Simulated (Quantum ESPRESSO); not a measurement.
# Collinear magnetic orders of CaRhO3 with Quantum ESPRESSO, part 2 of 3

A self-consistent run ends on one state, which hangs on the start. Several orders of CaRhO3 are started in Quantum ESPRESSO and their energies compared.

Quantum ESPRESSO 7.5; PBE with U = 2 eV on Rh d (ortho-atomic projectors); plane waves with GBRV 1.5 PBE potentials, no spin-orbit coupling.

So far, absolute magnetization (μB): step 2 (start 1: ferro ++) 2.06.

### 3. Run 2, typed as antiferro +−

File pw.in:

```
&CONTROL
  calculation = 'scf'
  prefix = 'pwscf'
  outdir = './tmp'
  pseudo_dir = './pseudo'
  disk_io = 'nowf'
/
&SYSTEM
  ibrav = 0
  celldm(1) = 8
  nat = 10
  ntyp = 4
  ecutwfc = 40
  ecutrho = 280
  nbnd = 57
  occupations = 'smearing'
  smearing = 'fd'
  degauss = 0.00367493
  nspin = 2
  starting_magnetization(1) = 0
  starting_magnetization(2) = 0.0667
  starting_magnetization(3) = -0.0667
  starting_magnetization(4) = 0
/
&ELECTRONS
  conv_thr = 2d-08
  electron_maxstep = 150
  mixing_beta = 0.3
/
ATOMIC_SPECIES
Ca     40.0780 ca_pbe_v1.uspp.F.UPF
Rh1   102.9055 rh_pbe_v1.4.uspp.F.UPF
Rh2   102.9055 rh_pbe_v1.4.uspp.F.UPF
O      15.9990 o_pbe_v1.2.uspp.F.UPF
CELL_PARAMETERS alat
   0.3676865892533   -1.1576842395426    0.0000000000000
   0.3676865892533    1.1576842395426    0.0000000000000
   0.0000000000000    0.0000000000000    1.7238048827838
ATOMIC_POSITIONS crystal
Ca      0.7498370300    0.2501629700    0.2500000000
Ca      0.2501629700    0.7498370300    0.7500000000
Rh1     0.0000000000    0.0000000000    0.5000000000
Rh2     0.0000000000    0.0000000000    0.0000000000
O       0.0755089500    0.9244910500    0.2500000000
O       0.9244910500    0.0755089500    0.7500000000
O       0.3734113300    0.6265886700    0.4478044100
O       0.6265886700    0.3734113300    0.5521955900
O       0.3734113300    0.6265886700    0.0521955900
O       0.6265886700    0.3734113300    0.9478044100
K_POINTS automatic
8 8 4 0 0 0
HUBBARD {ortho-atomic}
U Rh1-4d 2.0000
U Rh2-4d 2.0000
```

Run with:

```
$ OMP_NUM_THREADS=1 mpirun -n 4 pw.x -nk 4 -in pw.in > pw.out
```

Output:

```text
[banner, memory and clock lines left out]
Program PWSCF v.7.5 starts

     Message from routine setup:
     using ibrav=0 with symmetry is DISCOURAGED, use correct ibrav instead

     bravais-lattice index     =            0
     lattice parameter (alat)  =       8.0000  a.u.
     unit-cell volume          =     751.3737 (a.u.)^3
     number of atoms/cell      =           10
     number of atomic types    =            4
     number of electrons       =        86.00
     number of Kohn-Sham states=           57
     kinetic-energy cutoff     =      40.0000  Ry
     charge density cutoff     =     280.0000  Ry
     scf convergence threshold =      2.0E-08
     mixing beta               =       0.3000
     number of iterations used =            8  plain     mixing
     Exchange-correlation= SLA  PW   PBE  PBE
                           (   1   4   3   4   0   0   0)
     Hubbard projectors: ortho-atomic
     Hubbard parameters of DFT+U (Dudarev formulation) in eV:
     U(Rh1-4d) =  2.0000
     U(Rh2-4d) =  2.0000

     Internal variables: lda_plus_u =T, lda_plus_u_kind = 0

     Internal variables: orbital_resolved =F, hub_pot_fix =F, apply_U = F

     celldm(1)=   8.000000  celldm(2)=   0.000000  celldm(3)=   0.000000
     celldm(4)=   0.000000  celldm(5)=   0.000000  celldm(6)=   0.000000

     crystal axes: (cart. coord. in units of alat)
               a(1) = (   0.367687  -1.157684   0.000000 )
               a(2) = (   0.367687   1.157684   0.000000 )
               a(3) = (   0.000000   0.000000   1.723805 )

     reciprocal axes: (cart. coord. in units 2 pi/alat)
               b(1) = (  1.359854 -0.431897  0.000000 )
               b(2) = (  1.359854  0.431897 -0.000000 )
               b(3) = ( -0.000000  0.000000  0.580112 )

     PseudoPot. # 1 for Ca read from file:
     ca_pbe_v1.uspp.F.UPF
     Pseudo is Ultrasoft + core correction, Zval = 10.0

     PseudoPot. # 2 for Rh read from file:
     rh_pbe_v1.4.uspp.F.UPF
     Pseudo is Ultrasoft + core correction, Zval = 15.0

     PseudoPot. # 3 for Rh read from file:
     rh_pbe_v1.4.uspp.F.UPF
     Pseudo is Ultrasoft + core correction, Zval = 15.0

     PseudoPot. # 4 for O  read from file:
     o_pbe_v1.2.uspp.F.UPF
     Pseudo is Ultrasoft + core correction, Zval =  6.0

     atomic species   valence    mass     pseudopotential
     Ca               10.00    40.07800     Ca( 1.00)
     Rh1              15.00   102.90550     Rh( 1.00)
     Rh2              15.00   102.90550     Rh( 1.00)
     O                 6.00    15.99900     O ( 1.00)

     Starting magnetic structure
     atomic species   magnetization
     Ca              0.000
     Rh1             0.067
     Rh2            -0.067
     O               0.000

      4 Sym. Ops., with inversion, found

   Cartesian axes

     site n.     atom                  positions (alat units)
         1        Ca     tau(   1) = (   0.3676866  -0.5784648   0.4309512  )
         2        Ca     tau(   2) = (   0.3676866   0.5784648   1.2928537  )
         3        Rh1    tau(   3) = (   0.0000000   0.0000000   0.8619024  )
         4        Rh2    tau(   4) = (   0.0000000   0.0000000   0.0000000  )
         5        O      tau(   5) = (   0.3676866   0.9828532   0.4309512  )
         6        O      tau(   6) = (   0.3676866  -0.9828532   1.2928537  )
         7        O      tau(   7) = (   0.3676866   0.2930994   0.7719274  )
         8        O      tau(   8) = (   0.3676866  -0.2930994   0.9518775  )
         9        O      tau(   9) = (   0.3676866   0.2930994   0.0899750  )
        10        O      tau(  10) = (   0.3676866  -0.2930994   1.6338299  )

     number of k points=    78  Fermi-Dirac smearing, width (Ry)=  0.0037
                       cart. coord. in units 2pi/alat
        k(    1) = (   0.0000000   0.0000000   0.0000000), wk =   0.0039062
        k(    2) = (   0.0000000   0.0000000   0.1450280), wk =   0.0078125
        k(    3) = (   0.0000000   0.0000000  -0.2900560), wk =   0.0039062
        k(    4) = (   0.1699817   0.0539871   0.0000000), wk =   0.0156250
        k(    5) = (   0.1699817   0.0539871   0.1450280), wk =   0.0156250
        [... 73 further k-points ...]

     Dense  grid:    59387 G-vectors     FFT dimensions: (  54,  54,  75)

     Smooth grid:    25645 G-vectors     FFT dimensions: (  40,  40,  60)

     Check: negative core charge=   -0.000002
     Generating pointlists ...
     new r_m :   0.2252 (alat units)  1.8018 (a.u.) for type    1
     new r_m :   0.1918 (alat units)  1.5347 (a.u.) for type    2
     new r_m :   0.1918 (alat units)  1.5347 (a.u.) for type    3
     new r_m :   0.1918 (alat units)  1.5347 (a.u.) for type    4

     Initial potential from superposition of free atoms

     starting charge      84.9889, renormalised to      86.0000

     negative rho (up, down):  5.490E-02 5.516E-02

     STARTING HUBBARD OCCUPATIONS:

     =================== HUBBARD OCCUPATIONS ===================
     ------------------------ ATOM    3 ------------------------
     Tr[ns(  3)] (up, down, total) =   5.00000  2.50000  7.50000
     Atomic magnetic moment for atom   3 =   2.50000
     [... lines left out ...]
     ------------------------ ATOM    4 ------------------------
     Tr[ns(  4)] (up, down, total) =   2.50000  5.00000  7.50000
     Atomic magnetic moment for atom   4 =  -2.50000
     [... lines left out ...]
     Number of occupied Hubbard levels =   15.0000

     Atomic wfc used for Hubbard projectors are orthogonalized

     Starting wfcs are   68 randomized atomic wfcs

     Self-consistent Calculation

     iteration #  1     ecut=    40.00 Ry     beta= 0.30
     Davidson diagonalization with overlap
     ethr =  1.00E-02,  avg # of iterations =  2.0

     =================== HUBBARD OCCUPATIONS ===================
     ------------------------ ATOM    3 ------------------------
     Tr[ns(  3)] (up, down, total) =   3.53719  2.53486  6.07205
     Atomic magnetic moment for atom   3 =   1.00232
     [... lines left out ...]
     ------------------------ ATOM    4 ------------------------
     Tr[ns(  4)] (up, down, total) =   2.53495  3.53717  6.07212
     Atomic magnetic moment for atom   4 =  -1.00223
     [... lines left out ...]
     Number of occupied Hubbard levels =   12.1442

     negative rho (up, down):  5.752E-02 5.756E-02

     total energy              =    -685.15272248 Ry
     estimated scf accuracy    <       4.32137057 Ry

     total magnetization       =     0.00 Bohr mag/cell
     absolute magnetization    =     2.20 Bohr mag/cell

     iteration #  2     ecut=    40.00 Ry     beta= 0.30
     Davidson diagonalization with overlap
     ethr =  5.02E-03,  avg # of iterations =  2.0

     negative rho (up, down):  5.781E-02 5.776E-02

     total energy              =    -686.03260124 Ry
     estimated scf accuracy    <       0.91446586 Ry

     total magnetization       =    -0.00 Bohr mag/cell
     absolute magnetization    =     1.32 Bohr mag/cell

     [... further iterations left out ...]

     iteration # 16     ecut=    40.00 Ry     beta= 0.30
     Davidson diagonalization with overlap
     ethr =  7.24E-11,  avg # of iterations =  2.0

     negative rho (up, down):  6.057E-02 6.039E-02

     total energy              =    -686.19516110 Ry
     estimated scf accuracy    <       0.00000003 Ry

     total magnetization       =    -0.00 Bohr mag/cell
     absolute magnetization    =     1.50 Bohr mag/cell

     iteration # 17     ecut=    40.00 Ry     beta= 0.30
     Davidson diagonalization with overlap
     ethr =  3.16E-11,  avg # of iterations =  2.0

     negative rho (up, down):  6.057E-02 6.039E-02

     Magnetic moment per site  (integrated on atomic sphere of radius R)
     atom   1 (R=0.225)  charge=  7.5746  magn= -0.0000
     atom   2 (R=0.225)  charge=  7.5746  magn= -0.0000
     atom   3 (R=0.192)  charge= 10.5084  magn=  0.4149
     atom   4 (R=0.192)  charge= 10.5102  magn= -0.4149
     atom   5 (R=0.192)  charge=  5.4203  magn=  0.0000
     atom   6 (R=0.192)  charge=  5.4203  magn=  0.0000
     atom   7 (R=0.192)  charge=  5.3842  magn=  0.0781
     atom   8 (R=0.192)  charge=  5.3842  magn=  0.0781
     atom   9 (R=0.192)  charge=  5.3843  magn= -0.0782
     atom  10 (R=0.192)  charge=  5.3843  magn= -0.0782

     End of self-consistent calculation

     =================== HUBBARD OCCUPATIONS ===================
     ------------------------ ATOM    3 ------------------------
     Tr[ns(  3)] (up, down, total) =   3.90407  3.40588  7.30995
     Atomic magnetic moment for atom   3 =   0.49819
     [... lines left out ...]
     ------------------------ ATOM    4 ------------------------
     Tr[ns(  4)] (up, down, total) =   3.40578  3.90405  7.30983
     Atomic magnetic moment for atom   4 =  -0.49827
     [... lines left out ...]
     Number of occupied Hubbard levels =   14.6198

     Number of k-points >= 100: set verbosity='high' to print the bands.

     the Fermi energy is    11.2428 ev

!    total energy              =    -686.19516112 Ry
     estimated scf accuracy    <       0.00000002 Ry
     smearing contrib. (-TS)   =      -0.00216709 Ry
     internal energy E=F+TS    =    -686.19299403 Ry

     The total energy is F=E-TS. E is the sum of the following terms:
     one-electron contribution =    -182.70914574 Ry
     hartree contribution      =     146.39976500 Ry
     xc contribution           =    -127.63660510 Ry
     ewald contribution        =    -522.45346145 Ry
     Hubbard energy            =       0.20645327 Ry

     total magnetization       =    -0.00 Bohr mag/cell
     absolute magnetization    =     1.50 Bohr mag/cell

     convergence has been achieved in  17 iterations
```

Run time: 2.2 min. Hardware: 4 MPI ranks of AMD EPYC 9R45, shared host; peak memory 1.3 GiB; 8.7 min of CPU time.

Spin moment in the atom's sphere by atom:

```tsv
atom	spin moment in the atom's sphere (μB)
Ca1	0.000
Ca2	0.000
Rh3	0.415
Rh4	-0.415
O5	0.000
O6	0.000
O7	0.078
O8	0.078
O9	-0.078
O10	-0.078
```

This step gave:

| Item | Value |
| --- | --- |
| smearing term TS | 0.02948 eV |
| magnetization | 0 μB |
| absolute magnetization | 1.499 μB |
| final state | antiferromagnetic |

### 4. Run 3, typed as no spin polarisation

Edit pw.in of step 3 so:

```diff
@@ -11,3 +11,3 @@
   nat = 10
-  ntyp = 4
+  ntyp = 3
   ecutwfc = 40
@@ -18,7 +18,2 @@
   degauss = 0.00367493
-  nspin = 2
-  starting_magnetization(1) = 0
-  starting_magnetization(2) = 0.0667
-  starting_magnetization(3) = -0.0667
-  starting_magnetization(4) = 0
 /
@@ -31,4 +26,3 @@
 Ca     40.0780 ca_pbe_v1.uspp.F.UPF
-Rh1   102.9055 rh_pbe_v1.4.uspp.F.UPF
-Rh2   102.9055 rh_pbe_v1.4.uspp.F.UPF
+Rh    102.9055 rh_pbe_v1.4.uspp.F.UPF
 O      15.9990 o_pbe_v1.2.uspp.F.UPF
@@ -41,4 +35,4 @@
 Ca      0.2501629700    0.7498370300    0.7500000000
-Rh1     0.0000000000    0.0000000000    0.5000000000
-Rh2     0.0000000000    0.0000000000    0.0000000000
+Rh      0.0000000000    0.0000000000    0.5000000000
+Rh      0.0000000000    0.0000000000    0.0000000000
 O       0.0755089500    0.9244910500    0.2500000000
@@ -52,3 +46,2 @@
 HUBBARD {ortho-atomic}
-U Rh1-4d 2.0000
-U Rh2-4d 2.0000
+U Rh-4d 2.0000
```

Output:

```text
     [... lines left out ...]
Program PWSCF v.7.5 starts
     [... lines left out ...]
     number of atoms/cell      =           10
     [... lines left out ...]
     number of electrons       =        86.00
     number of Kohn-Sham states=           57
     kinetic-energy cutoff     =      40.0000  Ry
     charge density cutoff     =     280.0000  Ry
     scf convergence threshold =      2.0E-08
     [... lines left out ...]
      8 Sym. Ops., with inversion, found ( 4 have fractional translation)
     [... lines left out ...]
     number of k points=    63  Fermi-Dirac smearing, width (Ry)=  0.0037
     [... lines left out ...]
     iteration # 13     ecut=    40.00 Ry     beta= 0.30
     [... lines left out ...]
     Tr[ns(  3)] =   7.33954
     [... lines left out ...]
     Tr[ns(  4)] =   7.33954
     [... lines left out ...]
     the Fermi energy is    11.1478 ev
!    total energy              =    -686.18725248 Ry
     estimated scf accuracy    <          8.3E-09 Ry
     smearing contrib. (-TS)   =      -0.00579168 Ry
     [... lines left out ...]
     convergence has been achieved in  13 iterations
```

Run time: 44 s. Hardware: 4 MPI ranks; peak memory 0.86 GiB.

Read from the output:

| Property | Result |
| --- | --- |
| smearing term TS | 0.07880 eV |
| final state | non-magnetic (no spin polarisation) |

(Continued in part 3 of 3.)

[Logs and program files are shortened in this print: banners, set-up blocks, solver, clock and traceback lines can be left out without a mark of their own.]

[Logs are printed without paths, hosts, clocks, repeated set-up lines and the standing remarks that a program may print on its own settings, such as how far it seeks lower states.]

[Hosts, paths, dates, database ids (printed as entryN), source tags and the programs' standing remarks are cut or masked in the printed files.]

[Where a cell is said to come from a database of computed structures, the database is the Materials Project.]
